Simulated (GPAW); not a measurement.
Consider MnSe (F-43m).

```xyz
2
Lattice="0.0000 2.9100 2.9100 2.9100 0.0000 2.9100 2.9100 2.9100 0.0000" Properties=species:S:1:pos:R:3 pbc="T T T"
Se    4.3650    4.3650    4.3650
Mn    0.0000    0.0000    0.0000
```

Absorber: atom 1, with 4 Mn at 2.52 Å (tetrahedral, site symmetry -43m). Method: GPAW, LDA, excited-electron core hole (neutral cell), 12-atom cell with 7.1 Å between holes, 3×3×3 k points, dipole transitions, Gaussian full width 2.33 eV up to 4 eV, rising linearly to 3.5 eV at 25 eV.

The database entry behind the starting cell is an old determination (1938), so it need not match the best structure at ambient conditions.

**Question.** Predict the near-edge structure at the Se K edge.

Main maxima up to 30 eV above the zero (height): 5.8 eV (1.77), 15.8 eV (1.15) and 25.6 eV (1.07). A K edge sees empty p states on the absorber. 

The Se K spectrum (energy from the lowest empty level; intensity scaled to a mean of 1 over the first 20 eV):

| E (eV) | intensity |
| --- | --- |
| -2.0 | 0.01 |
| -1.5 | 0.02 |
| -1.0 | 0.05 |
| -0.5 | 0.12 |
| 0.0 | 0.22 |
| 0.5 | 0.35 |
| 1.0 | 0.50 |
| 1.5 | 0.63 |
| 2.0 | 0.73 |
| 2.5 | 0.82 |
| 3.0 | 0.93 |
| 3.5 | 1.07 |
| 4.0 | 1.26 |
| 4.5 | 1.45 |
| 5.0 | 1.63 |
| 5.5 | 1.74 |
| 6.0 | 1.76 |
| 6.5 | 1.70 |
| 7.0 | 1.57 |
| 7.5 | 1.42 |
| 8.0 | 1.28 |
| 8.5 | 1.15 |
| 9.0 | 1.03 |
| 9.5 | 0.92 |
| 10.0 | 0.80 |
| 10.5 | 0.70 |
| 11.0 | 0.61 |
| 11.5 | 0.57 |
| 12.0 | 0.56 |
| 12.5 | 0.61 |
| 13.0 | 0.68 |
| 13.5 | 0.79 |
| 14.0 | 0.90 |
| 14.5 | 1.01 |
| 15.0 | 1.10 |
| 15.5 | 1.14 |
| 16.0 | 1.15 |
| 16.5 | 1.12 |
| 17.0 | 1.07 |
| 17.5 | 1.00 |
| 18.0 | 0.94 |
| 18.5 | 0.89 |
| 19.0 | 0.86 |
| 19.5 | 0.85 |
| 20.0 | 0.84 |
| 20.5 | 0.84 |
| 21.0 | 0.85 |
| 21.5 | 0.85 |
| 22.0 | 0.85 |
| 22.5 | 0.86 |
| 23.0 | 0.88 |
| 23.5 | 0.92 |
| 24.0 | 0.97 |
| 24.5 | 1.01 |
| 25.0 | 1.05 |
| 25.5 | 1.07 |
| 26.0 | 1.07 |
| 26.5 | 1.04 |
| 27.0 | 1.00 |
| 27.5 | 0.96 |
| 28.0 | 0.93 |
| 28.5 | 0.90 |
| 29.0 | 0.89 |
| 29.5 | 0.90 |
| 30.0 | 0.91 |
| 30.5 | 0.94 |
| 31.0 | 0.97 |
| 31.5 | 1.00 |
| 32.0 | 1.03 |

The hole lies in one spin channel, while the script sums the empty states of both and takes the lower zero; where the two channels are split, this blurs and shifts the curve. The script folds with a Gaussian, whereas the core hole's own line is a Lorentzian, so the onset is too steep and the first peak too high. The unit cell's mesh shows no gap over 0.35 eV. That is right for a metallic compound; for a small-gap or correlated insulator it would be the fault of the functional or of the assumed magnetic order, and the hole would be screened too well. The spins start ferromagnetically in a simple order, which needn't be the measured one; gap and edge can depend on it. The mesh is coarse (0.35 Å⁻¹ between points), so small maxima may be mesh ripples. The structure is a published determination, not relaxed.

Measured cost of the runs behind these results (GPAW, LDA, spin-polarised, MnSe, cutoff 430 eV), all on 4 MPI ranks of Intel Xeon Platinum 8375C at 2.90GHz (Ice Lake), shared host:

| run | atoms | k-mesh | spectrum's k-mesh | empty bands | core hole | wall time |
| --- | --- | --- | --- | --- | --- | --- |
| SCF | 2 | 7×7×7 | – | – | – | 11 s |
| core-level spectrum | 12 | 3×3×3 | 3×3×3 | 208 | XCH | 5.8 min |

[Banner, clock and machine lines of the logs are left out without a mark of their own.]

[Logs are printed without paths, hosts, clocks, repeated set-up lines and the standing remarks that a program may print on its own settings, such as how far it seeks lower states.]

[Hosts, paths, dates, database ids (printed as entryN), source tags and the programs' standing remarks are cut or masked in the printed files.]

[Lists of maxima count a maximum above −3 eV only where it reaches 4 % of the highest in the window and stands out from its surroundings by 2 % of it (1.5 % where it reaches 55 %); shoulders and weaker maxima are passed over, and of the rest the first, up to two pre-edge ones and the few strongest are named.]
